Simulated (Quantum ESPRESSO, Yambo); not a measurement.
# MgF2 (Sellaite): G0W0 with Yambo, start to end, part 2 of 3

Aim: the G0W0 gap of MgF2 (Sellaite) on PBE, step by step.

Quantum ESPRESSO 7.5 and Yambo 5.3.0; PBE and many-body steps on it, plane waves. Known limits of the many-body steps: not at the basis limit; coarse k mesh.

So far. Step 2 (Ground state): The gap is direct, at Γ. Step 3 (Bands along the symmetry lines): The gap is 7.151 eV, as in the run before at this level.

**4. Empty states on the mesh, 4×4×4 mesh, 120 bands**

Level of this step: DFT, PBE, plane waves, norm-conserving pseudopotentials (Quantum ESPRESSO).

The sums over transitions need many empty states on a uniform mesh; this step solves for them.

The input, pw.in:

```
&control
  calculation = 'nscf'
  prefix = 'x'
  outdir = 'o'
  pseudo_dir = 'pseudo'
/
&system
  ibrav = 0
  nat = 6
  ntyp = 2
  ecutwfc = 76.0
  nbnd = 120
  force_symmorphic = .true.
/
&electrons
  conv_thr = 1e-9
  electron_maxstep = 80
  diago_full_acc = .true.
  diago_thr_init = 5e-6
/
ATOMIC_SPECIES
  Mg 24.305 Mg.upf
  F 18.998 F.upf
CELL_PARAMETERS angstrom
  4.6250000000 0.0000000000 0.0000000000
  0.0000000000 4.6250000000 0.0000000000
  0.0000000000 0.0000000000 3.0520000000
ATOMIC_POSITIONS crystal
  Mg 0.0000000000 0.0000000000 0.0000000000
  Mg 0.5000000000 0.5000000000 0.5000000000
  F 0.3030000000 0.3030000000 0.0000000000
  F 0.1970000000 0.8030000000 0.5000000000
  F 0.6970000000 0.6970000000 0.0000000000
  F 0.8030000000 0.1970000000 0.5000000000
K_POINTS automatic
  4 4 4 0 0 0
```

Launch:

```bash
$ OMP_NUM_THREADS=1 mpirun -n 4 pw.x -nk 4 -in pw.in > pw.out
```

The program printed:

```text
[banner, memory and clock lines left out]
Program PWSCF v.7.5 starts

     Atomic positions and unit cell read from directory:
     o/x.save/

     Message from routine setup:
     using ibrav=0 with symmetry is DISCOURAGED, use correct ibrav instead

     G-vector sticks info

     bravais-lattice index     =            0
     lattice parameter (alat)  =       8.7400  a.u.
     unit-cell volume          =     440.5595 (a.u.)^3
     number of atoms/cell      =            6
     number of atomic types    =            2
     number of electrons       =        48.00
     number of Kohn-Sham states=          120
     kinetic-energy cutoff     =      76.0000  Ry
     charge density cutoff     =     304.0000  Ry
     Exchange-correlation= PBE
                           (   1   4   3   4   0   0   0)

     celldm(1)=   8.739983  celldm(2)=   0.000000  celldm(3)=   0.000000
     celldm(4)=   0.000000  celldm(5)=   0.000000  celldm(6)=   0.000000

     crystal axes: (cart. coord. in units of alat)
               a(1) = (   1.000000   0.000000   0.000000 )
               a(2) = (   0.000000   1.000000   0.000000 )
               a(3) = (   0.000000   0.000000   0.659892 )

     reciprocal axes: (cart. coord. in units 2 pi/alat)
               b(1) = (  1.000000  0.000000  0.000000 )
               b(2) = (  0.000000  1.000000  0.000000 )
               b(3) = (  0.000000  0.000000  1.515400 )
     Pseudo is Norm-conserving, Zval = 10.0
     Generated using ONCVPSP code by D. R. Hamann
     Using radial grid of 1510 points,  4 beta functions with:
     Pseudo is Norm-conserving + core correction, Zval =  7.0
     Generated using ONCVPSP code by D. R. Hamann
     Using radial grid of  832 points,  5 beta functions with:
     Mg               10.00    24.30500     Mg( 1.00)
     F                 7.00    18.99800     F ( 1.00)

      8 Sym. Ops., with inversion, found

   Cartesian axes

     site n.     atom                  positions (alat units)
         1        Mg     tau(   1) = (   0.0000000   0.0000000   0.0000000  )
         2        Mg     tau(   2) = (   0.5000000   0.5000000   0.3299459  )
         3        F      tau(   3) = (   0.3030000   0.3030000   0.0000000  )
         4        F      tau(   4) = (   0.1970000   0.8030000   0.3299459  )
         5        F      tau(   5) = (   0.6970000   0.6970000   0.0000000  )
         6        F      tau(   6) = (   0.8030000   0.1970000   0.3299459  )

     number of k points=    21
                       cart. coord. in units 2pi/alat
        k(    1) = (   0.0000000   0.0000000   0.0000000), wk =   0.0312500
        k(    2) = (   0.0000000   0.0000000   0.3788499), wk =   0.0625000
        k(    3) = (   0.0000000   0.0000000  -0.7576999), wk =   0.0312500
[...]
[... 9 further rows ...]
        k(   20) = (  -0.2500000   0.2500000  -0.3788499), wk =   0.1250000
        k(   21) = (  -0.2500000   0.2500000   0.7576999), wk =   0.0625000

     Dense  grid:    39381 G-vectors     FFT dimensions: (  50,  50,  36)

     The potential is recalculated from file :
     o/x.save/charge-density

     Starting wfcs are   26 randomized atomic wfcs +   94 random wfcs

     Band Structure Calculation

     End of band structure calculation

          k = 0.0000 0.0000 0.0000 (  4905 PWs)   bands (ev):

   -68.4821 -68.4812 -35.2777 -35.2777 -35.2486 -35.2486 -35.2454 -35.2423
   -18.2507 -17.4240 -17.4240 -17.3593  -1.6461  -0.0639   0.3304   0.3304
     0.5147   0.5439   1.1878   1.1878   1.6752   2.0851   2.0851   2.4127
[...]
[... 3 further rows ...]
[...]
k = 0.0000 0.0000 0.3788 (  4904 PWs)   bands (ev):

[...]
[... 3 further rows ...]
[...]
k = 0.0000 0.0000-0.7577 (  4944 PWs)   bands (ev):

[...]
[... 3 further rows ...]
    67.5240  67.5240  68.0306  68.0306  68.3004  68.3004  69.0820  69.0820
    69.5860  69.5860  70.4504  70.4504  71.5746  71.5746  71.8554  71.8554

          k = 0.0000 0.2500 0.0000 (  4916 PWs)   bands (ev):

     [... further k-points ...]

     highest occupied, lowest unoccupied level (ev):     2.4127    9.5641

     XML data file, pseudopotentials, collected wavefunctions
```

Wall time 26 s (4 MPI ranks of Arm Neoverse V1, shared host); peak memory 0.45 GiB; 1.7 min of CPU time.

Numbers from this step:

* gap: 7.151 eV
* k of the valence top: 0, 0, 0
* k of the conduction bottom: 0, 0, 0
* least direct gap: 7.151 eV
* k points computed: 21
* lowest point of the top converged band, above the valence top: 69.4427 eV

On this mesh the gap is 7.151 eV.

**5. Conversion and set-up**

This step: Yambo 5.3.0; conversion and set-up on PBE, plane waves, norm-conserving pseudopotentials.

The states are converted to the many-body program's format and the q mesh is built.

Launch:

```bash
$ (cd o/x.save; p2y > p2y.log; mv SAVE ../..); yambo > setup.log
```

The program printed:

```text
 Yambo, version 5.3.0

 [02] CORE Variables Setup
 =========================

  [02.01] Unit cells
  ==================

  Cell kind             :  Unknown
  Atoms in the cell     :  Mg  F
  number of Mg atoms    :  2
  number of F  atoms    :   4

  List of atomic masses
  Mass of Mg    :  24.30500
  Mass of F     :  18.99800

  List of atomic coordinates    : [cc]
  Mg1       :  0.000000  0.000000  0.000000  order 1
  Mg2       :  4.369992  4.369992  2.883722  order 2
  F1       :  2.648215  2.648215  0.000000  order 3
  F2       :  1.721777  7.018207  2.883722  order 4
  F3       :  6.091768  6.091768  0.000000  order 5
  F4       :  7.018207  1.721777  2.883722  order 6

  Alat factors          :  8.739983  8.739983  5.767444 [a.u.]
  Direct lattice volume :  440.5595 [a.u.]
  Direct lattice vectors:  A[ 1 ]  A[ 2 ]  A[ 3 ]
   A[ 1 ]:  1.000000  0.000000  0.000000  [iru]
   8.739983  0.000000  0.000000  [cc]
   A[ 2 ]:  0.000000  1.000000  0.000000  [iru]
   0.000000  8.739983  0.000000  [cc]
   A[ 3 ]:  0.000000  0.000000  1.000000  [iru]
   0.000000  0.000000  5.767444  [cc]

  Recip. lattice volume :  0.563034 [a.u.]
  Recip. lattice vectors:  B[ 1 ]  B[ 2 ]  B[ 3 ]
   B[ 1 ]:  1.000000  0.000000  0.000000  [iku]
   0.718901  0.000000  0.000000  [cc]
   B[ 2 ]:  0.000000  1.000000  0.000000  [iku]
   0.000000  0.718901  0.000000  [cc]
   B[ 3 ]:  0.000000  0.000000  1.000000  [iku]
   0.000000  0.000000  1.089423  [cc]

  [02.02] Symmetries
  ==================

  Inversion symmetry    : yes
  Spatial inversion     : yes
  Inversion index       :   5
  K-space Time-reversal : no
  Magnetic symmetries   : no
  Group table correct   : yes
  Symmetries units      :  [cc]

   [S 1]:  1.000000  0.000000  0.000000  0.000000  1.000000  0.000000  0.000000  0.000000  1.000000
   [S 2]: -1.000000  0.000000  0.000000  0.000000 -1.000000  0.000000  0.000000  0.000000  1.000000
   [S 3]:  0.000000  1.000000  0.000000  1.000000  0.000000  0.000000  0.000000  0.000000 -1.000000
[...]
[S 7]:  0.000000 -1.000000  0.000000 -1.000000  0.000000  0.000000  0.000000  0.000000  1.000000
   [S 8]:  0.000000  1.000000  0.000000  1.000000  0.000000  0.000000  0.000000  0.000000  1.000000

  [02.03] Reciprocal space
  ========================

  nG shells         :  2362
  nG charge         :   39381
  nG WFs            :   6217
  nC WFs            :   4960
  G-vecs. in first 80 shells:  [ Number ]
     1    5    9   11   19   23   31   39   47
    63   67   71   73   81   89   97  105  113
   129  137  145  161  177  181  189  197  201
[...]
721   729   737   745   761   777   793   809
  ...
  Shell energy in first 80 shells:  [ mHa ]
[...]
8700.11      8785.92      8833.92      8862.53      9092.33      9302.74      9379.35      9475.34      9494.74
[...]
K [14]         [rlu]:  0.250000 -0.500000  0.250000
         WF components:   4926
  [... 6 further k-points ...]
  K [21]         [rlu]: -0.250000  0.250000  0.500000
         WF components:   4942

  [02.05] Energies & Occupations
  ==============================

  [X] === General ===
  [X] Electronic Temperature                        :  0.000000  0.000000 [eV K]
  [X] Bosonic    Temperature                        :  0.000000  0.000000 [eV K]
  [X] Finite Temperature mode                       : no
  [X] El. density                                   :  0.73525E+24 [cm-3]
  [X] Fermi Level                                   :  2.412668 [eV]

  [X] === Gaps and Widths ===
  [X] Conduction Band Min                           :  7.151464 [eV]
  [X] Valence Band Max                              :  0.000000 [eV]
  [X] Filled Bands                                  :  24
  [X] Empty Bands                                   :   25  120
  [X] Direct Gap                                    :  7.151464 [eV]
  [X] Direct Gap localized at k                     :  1
  [X] Indirect Gap                                  :  7.151464 [eV]
  [X] Indirect Gap between kpts                     :  1  1
  [X] Last valence band width                       :  0.845481 [eV]
  [X] 1st conduction band width                     :  6.210616 [eV]

  E @ K [ 1]:  [eV]
  -70.89477 -70.89383 -37.69037 -37.69036 -37.66130 -37.66130 -37.65808 -37.65499
[...]
occ @ K [ 1]
[...]
E @ K [ 2]:  [eV]
[...]
occ @ K [ 2]
[...]
E @ K [ 3]:  [eV]
[...]
occ @ K [ 3]
[...]
E @ K [ 8]:  [eV]
[...]
occ @ K [ 8]
[...]
E @ K [ 9]:  [eV]
[...]
occ @ K [ 9]
[...]
E @ K [10]:  [eV]
[...]
occ @ K [10]
[...]
E @ K [11]:  [eV]
[...]
occ @ K [11]
[...]
E @ K [12]:  [eV]
[...]
occ @ K [12]
[...]
E @ K [13]:  [eV]
[...]
occ @ K [13]
[...]
E @ K [14]:  [eV]
[...]
occ @ K [14]
[...]
[... 6 further k-points ...]
  E @ K [21]:  [eV]
[...]
occ @ K [21]
[...]
0.000000  0.000000  0.000000  0.000000  0.000000  0.000000  0.000000  0.000000
   0.000000  0.000000  0.000000  0.000000  0.000000  0.000000  0.000000  0.000000

 [03] Transferred momenta grid and indexing
 ==========================================

 IBZ Q-points                                      :  21
 BZ  Q-points                                      :   64

 K/Q-points units:
 rlu = crystal or reduced units; cc = cartesian coordinates; iku = interal k-units

 Q [ 1]         [rlu]:  0.000000  0.000000  0.000000
 Q [ 2]         [rlu]:  0.000000  0.000000  0.250000
 Q [ 3]         [rlu]:  0.000000  0.000000 -0.500000
[...]
Q [ 8]         [rlu]:  0.000000 -0.500000  0.250000
 Q [ 9]         [rlu]:  0.000000 -0.500000 -0.500000
 Q [10]         [rlu]:  0.250000  0.250000  0.000000
     [... 9 further rows ...]
 Q [20]         [rlu]: -0.250000  0.250000 -0.250000
 Q [21]         [rlu]: -0.250000  0.250000  0.500000

  [03.01] X indexes
  =================

   [03.01.01] Sigma indexes
   ========================

 [06] Game Over & Game summary
```

[end of part 2 of 3]

[Paths, hosts, dates, memory and timing lines, banners, echoed tables and standing remarks are left out of the program output.]

[Logs are printed without paths, hosts, clocks, repeated set-up lines and the standing remarks that a program may print on its own settings, such as how far it seeks lower states.]

[Runs of the session that timed out or met a known fault of the program may be left out.]

[Hosts, paths, dates, database ids (printed as entryN), source tags and the programs' standing remarks are cut or masked in the printed files.]
